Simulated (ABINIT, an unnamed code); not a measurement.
# GaP (F-43m): elastic constants by linear response, part 3 of 4

How stiff is GaP (F-43m), and how do its ions respond?

ABINIT 10.8.3; DFT LDA, scalar-relativistic, plane waves, PseudoDojo norm-conserving pseudopotentials.

So far, gap on the k-mesh (eV): step 2 (a first look) 1.50; step 5 (empty bands) 1.44.

## Step 8: The same in the unnamed code

The same cell, potentials and cutoff go through another code, on another k mesh. Its k mesh is centred on Γ.

This step: DFT LDA, scalar-relativistic, plane waves, PseudoDojo norm-conserving pseudopotentials (unnamed code).

Contents of input.yaml:

```yaml
crystal:
  lattice:
    - [0.0, 2.6937989807, 2.6937989807]
    - [2.6937989807, 0.0, 2.6937989807]
    - [2.6937989807, 2.6937989807, 0.0]
  atoms:
    - { symbol: Ga, position: [0.0, 0.0, 0.0] }
    - { symbol: P, position: [0.25, 0.25, 0.25] }
kpoints:
  mp_grid: { grid: [8, 8, 8] }
hamiltonian:
  xc: lda
  pseudopotentials: { kind: nc, accuracy: standard }
scf:
  occupations: { method: fixed }
output:
  eigenvalues: true
basis:
  ecutwfc: 1197.301
phonons:
  method: dfpt
  dielectric: true
  rigid_motions: translations
```

The run is started by

```bash
$ dft run input.yaml --threads 4 --pin off --max-ram 16384MiB --backend cpu --events-out ev --progress --plain --runs-dir out
```

The program printed:

```text
Engine: dft, x86_64-unknown-linux-gnu
Pseudopotentials: kind: nc
Pseudopotential: Ga, nc, valence charge 13, recommended cutoff 1088.45545 eV (normal), Ga.nc.paw (PseudoDojo's, or run here from an input of PseudoDojo's; its table is named by hamiltonian.pseudopotentials.accuracy)
Pseudopotential: P, nc, valence charge 5, recommended cutoff 653.07327 eV (normal), P.nc.paw (PseudoDojo's, or run here from an input of PseudoDojo's; its table is named by hamiltonian.pseudopotentials.accuracy)
Functional definition: SPW92
  exchange = slater_x
  correlation = pw_c
Crystal: 2 atoms, lattice volume = 39.095 Å³
Basis set: ecut = 1197.301 eV, 3695 PW (Γ), exchange–correlation on 90×90×90 points (8 copies of the dense FFT grid, shifted against one another)
Bands: 13, of which v1, the nominal top of the filled ones, is band 9 counted from 1 (8 counted from 0)
Symmetry: 24 space group operations
k-points: 95 of 512 (irreducible under 4 space group operations, time reversal used)
Non-local potential: Ga, projectors of the file, l = 0: 2, l = 1: 2, l = 2: 2
Non-local potential: P, projectors of the file, l = 0: 2, l = 1: 2, l = 2: 2
Initial density: superposition of atomic densities (chi_scale 0.1, normalization cell, long waves kept (reshape's long-wave potential 0.00 eV rms))
Initial wavefunctions: pseudopotential atomic-orbital guess
Functional: x = slater, c = lda
SCF iter   1: F=—  HF=-2268.249915 eV  |F-HF|=—  |Δ(HF+E_count)|=         —  Δρ=3.98e-2  dr2=6.43e-1  ethr=3.10e-3  ⟨swp⟩=5.1  Hψ=6553  notcnv=0  defer=166
preconditioner: auto → none  [insulator: Δε(μ)=1.874 eV  Ē_g=15.523 eV  n_scr=14 (ndim 8)  ℏωp=25.2 eV  f_vac=0.000  ε∞_Penn≈3.6]
SCF iter   2: F=—  HF=-2268.069876 eV  |F-HF|=—  |Δ(HF+E_count)|=   1.80e-1  Δρ=1.73e-2  dr2=7.98e-2  ethr=3.10e-3  ⟨swp⟩=2.7  Hψ=2313  notcnv=0  defer=179
SCF iter   3: F=—  HF=-2268.052268 eV  |F-HF|=—  |Δ(HF+E_count)|=   1.76e-2  Δρ=4.78e-3  dr2=7.20e-3  ethr=4.43e-4  ⟨swp⟩=2.8  Hψ=1767  notcnv=0  defer=176
SCF iter   4: F=—  HF=-2268.050480 eV  |F-HF|=—  |Δ(HF+E_count)|=   1.79e-3  Δρ=8.03e-4  dr2=9.25e-5  ethr=4.00e-5  ⟨swp⟩=2.4  Hψ=1745  notcnv=0  defer=180
SCF iter   5: F=—  HF=-2268.050490 eV  |F-HF|=—  |Δ(HF+E_count)|=   1.02e-5  Δρ=1.24e-4  dr2=1.79e-6  ethr=5.14e-7  ⟨swp⟩=2.7  Hψ=2181  notcnv=0  defer=180
SCF iter   6: F=—  HF=-2268.050538 eV  |F-HF|=—  |Δ(HF+E_count)|=   4.76e-5  Δρ=5.08e-5  dr2=4.32e-7  ethr=9.96e-9  ⟨swp⟩=2.3  Hψ=1960  notcnv=0  defer=51
SCF iter   7: F=—  HF=-2268.050537 eV  |F-HF|=—  |Δ(HF+E_count)|=   1.98e-7  Δρ=4.24e-6  dr2=3.22e-9  ethr=2.40e-9  ⟨swp⟩=2.3  Hψ=1900  notcnv=0  defer=52
SCF iter   8: F=—  HF=-2268.050537 eV  |F-HF|=—  |Δ(HF+E_count)|=   2.63e-9  Δρ=8.77e-7  dr2=2.32e-10  ethr=1.79e-11  ⟨swp⟩=2.0  Hψ=1996  notcnv=0  defer=50
SCF iter   9: F=-2268.050537 eV  HF=-2268.050537 eV  |F-HF|=4.55e-13  |Δ(HF+E_count)|=  1.02e-10  Δρ=3.43e-8  dr2=1.89e-13  ethr=1.00e-12  ⟨swp⟩=9.1  Hψ=8973  notcnv=0
SCF 1 converged in 9 iterations: F = -2268.050537 eV  dr2 = 1.89e-13
DFPT response loops at Γ: preconditioner auto → none (the input reference at scf.mixing.eps_inf says where Resta's filter doesn't serve); β = 0.50; Broyden in place of MSR1
── the response to a field inside a basis, on 10×10×10 k-points: an SCF that follows is theirs, and a resumed run solves both again ──
Bands: 10, of which v1, the nominal top of the filled ones, is band 9 counted from 1 (8 counted from 0)
k-points: 110
Initial density: handed on by an earlier stage of this run
Initial wavefunctions: pseudopotential atomic-orbital guess (no wavefunctions were taken with the density)
Eigensolver: Dense (110 Hₖ)
SCF iter   1: F=—  HF=-2268.050248 eV  |F-HF|=—  |Δ(HF+E_count)|=         —  Δρ=1.29e-4  dr2=5.75e-6  ethr=1.00e-1
preconditioner: auto → none  [insulator: Δε(μ)=1.516 eV  Ē_g=13.281 eV  n_scr=14 (ndim 8)  ℏωp=25.2 eV  f_vac=0.003  ε∞_Penn≈4.6]
SCF iter   2: F=—  HF=-2268.050247 eV  |F-HF|=—  |Δ(HF+E_count)|=   1.50e-6  Δρ=5.21e-5  dr2=3.54e-7  ethr=3.19e-8
SCF iter   3: F=-2268.050247 eV  HF=-2268.050247 eV  |F-HF|=9.08e-9  |Δ(HF+E_count)|=   7.89e-9  Δρ=2.07e-5  dr2=5.14e-8  ethr=1.97e-9
SCF 1 converged in 3 iterations: F = -2268.050247 eV  dr2 = 5.14e-8
DFPT response loops at Γ: mixed as the last ones told, above
WARN: field response: ε∞ stands inside a basis, on 10×10×10 points; the force constants stand on the 8×8×8 k-mesh, whose period is 10.79 times the interband length at k = (0.0000, 0.0000, 0.0000), direct gap 1.893 eV, under 14: take them and everything formed from them as unconverged, and compare with a denser kpoints.mp_grid
SCF converged after 9 iterations
Free energy (F): -2268.050537 eV
Harris-Foulkes:  -2268.050537 eV  (|F-HF|=4.55e-13)
Internal energy: -2268.050537 eV  (E = F + TS)
E sigma→0 (E₀):  -2268.050537 eV
Fermi energy:    7.824154 eV
--- Per-component energies (eV) ---
  E_band       = -48.365669
  E_kinetic    = 1770.995134
  E_local      = -1791.710203  (includes V_loc(G=0)·N_el)
  E_nonlocal   = -1005.155981
  E_hartree    = 702.197513
  E_xc         = -616.406480
  E_vxc        = -426.889654  (∫ρ·V_xc dr)
  E_ewald      = -1327.970520
  E_smearing   = -0.000000  (= −TS)
  E_closure    = 0.000000  (closes the sum)
  Σ components = -2268.050537   (vs F -2268.050537, Δ=0.00e0)
--- Band table (eV; the first three rows and the last of 95) ---
  k-point 0: bands = [... 5 lower, -4.9615, 7.8242, 7.8242, 7.8242, 9.7169, 11.6117, 11.6117, 11.6117]
  k-point 1: bands = [... 5 lower, -4.7497, 6.1417, 7.5775, 7.5775, 10.2920, 11.9796, 11.9796, 12.2497]
  k-point 2: bands = [... 5 lower, -4.1480, 3.8106, 7.1198, 7.1198, 9.9356, 12.4995, 12.4995, 14.1850]
  k-point 94: bands = [... 5 lower, -1.6903, 1.0282, 4.0415, 4.1846, 12.4336, 12.7413, 13.8308, 13.8974]
--- Phonons (Γ-DFPT): 2 representative perturbations + reference, on 95 of 512 k-points (Σ response iterations 6) ---
  k mesh reduced under 4 symmetry operations, with k and −k counted as one. Each operation leaves every solved perturbation unchanged. A smaller set is not considered because the run solves the response to a homogeneous field
  ASR residual: 1.355e-5 → 0.000e0 eV/Å²; symmetrization residual: 2.029e-6 eV/Å²
  ASR residual per site (eV/Å²): 9.21e-6 1.36e-5
  Γ frequencies (cm⁻¹): 0.00 0.00 0.00 365.21 365.21 365.21
  ε∞ (high-frequency dielectric tensor):
       10.675805    -0.000000     0.000000
       -0.000000    10.675805     0.000000
        0.000000     0.000000    10.675805
  ε⁰ (static dielectric tensor: ions relaxed, cell fixed):
       12.519675    -0.000000     0.000000
       -0.000000    12.519675    -0.000000
        0.000000    -0.000000    12.519675
  ε⁰ − ε∞ (ionic part):
        1.843869    -0.000000     0.000000
       -0.000000     1.843869    -0.000000
        0.000000    -0.000000     1.843869
  softest optical mode at Γ: 365.21 cm⁻¹; the repairs (sum rule, projections) moved no ω² at Γ by more than (0.48 cm⁻¹)²
  Born effective charges Z* (e; rows j = field, columns β = displacement):
    site 0:
         2.04709   -0.00000    0.00000
        -0.00000    2.04709    0.00000
         0.00000    0.00000    2.04709
    site 1:
        -2.04709    0.00000   -0.00000
         0.00000   -2.04709   -0.00000
        -0.00000   -0.00000   -2.04709
  Z* charge neutrality: 1.000e-3 e pre-enforcement
  solved inside a basis spanned on kpoints, on 10×10×10 k-points transformed towards the longest dipole: ε∞ is read to err by 3.0e-2, Z* by 1.5e-2 e (field_mesh: kpoints solves on kpoints); Z* is corrected for what the basis lacks
  optical modes at Γ without the LO–TO term, one row a degenerate level:
      ω (cm⁻¹)  modes    IR ((D/Å)²/amu)
        365.21      3            13.5239
  optical modes at Γ + LO–TO along q̂ = [1.0000, 0.0000, 0.0000]:
      ω (cm⁻¹)  modes    IR ((D/Å)²/amu)
        365.21      2             9.0159
        395.49      1             4.5080
  optical modes at Γ + LO–TO along q̂ = [0.0000, 1.0000, 0.0000]:
      ω (cm⁻¹)  modes    IR ((D/Å)²/amu)
        365.21      2             9.0159
        395.49      1             4.5080
  optical modes at Γ + LO–TO along q̂ = [0.0000, 0.0000, 1.0000]:
      ω (cm⁻¹)  modes    IR ((D/Å)²/amu)
        365.21      2             9.0159
        395.49      1             4.5080
```

Elapsed: 20 s, on 4 threads of Intel Xeon 6975P-C (Granite Rapids), shared host; peak memory 1.2 GiB; 70 s of CPU time.

Numbers from this step:

| Property | Result |
| --- | --- |
| gap on the k-mesh | 1.438 eV |
| sum-rule residual before enforcement | 1.36e-5 eV/Å² |
| miss of the charge sum rule | 0.001000 e |
| estimated error of the dielectric tensor | 0.03010 |
| estimated error of the Born charges | 0.01500 e |
| highest optical zone-centre mode (no LO-TO term) | 365.2 cm⁻¹ |
| lowest optical zone-centre mode | 365.2 cm⁻¹ |
| mean high-frequency dielectric constant | 10.68 |
| largest Born charge in size (third of the trace) | 2.047 e |
| mean static dielectric constant | 12.52 |
| highest mode moved by the LO-TO term | 395.5 cm⁻¹ |

Transverse modes. Lines of the infrared spectrum (strongest = 100):

| position (cm⁻¹) | label | IR intensity ((D/Å)²/amu), degenerate modes summed, relative |
| --- | --- | --- |
| 365 | T2 | 100 |

The log warns that the force constants on this k mesh are to be taken as unconverged.

## Step 9: The two compared: ABINIT PseudoDojo and the unnamed code, PseudoDojo

Worked out from the results:

| Item | Value |
| --- | --- |
| root-mean-square difference | 0.11 cm⁻¹ |
| largest difference | 0.11 cm⁻¹ |

Frequencies side by side, by row:

| q (reciprocal lattice) | mode | ABINIT PseudoDojo (cm⁻¹) | unnamed code, PseudoDojo (cm⁻¹) |
| --- | --- | --- | --- |
| 0 0 0 | 1 | 0 | 0 |
| 0 0 0 | 2 | 0 | 0 |
| 0 0 0 | 3 | 0 | 0 |
| 0 0 0 | 4 | 365.1 | 365.2 |
| 0 0 0 | 5 | 365.1 | 365.2 |
| 0 0 0 | 6 | 365.1 | 365.2 |

The two runs side by side. Further quantities:

| quantity | ABINIT PseudoDojo | unnamed code, PseudoDojo |
| --- | --- | --- |
| mean ε∞ | 10.76 | 10.68 |
| largest Born charge in size (e; the first before, the second after the charge sum rule) | 2.055 | 2.047 |
| summed IR intensity ((D/Å)²/amu) | 13.57 | 13.52 |

At the zone centre the largest difference (acoustic modes at Γ apart) is 0.03 % of the highest mode.

(Part 3 of 4 ends here.)

[Host names and launcher messages were left out of these logs when they were recorded.]

[Logs are printed without paths, hosts, clocks, repeated set-up lines and the standing remarks that a program may print on its own settings, such as how far it seeks lower states.]

[Hosts, paths, dates, database ids (printed as entryN), source tags and the programs' standing remarks are cut or masked in the printed files.]
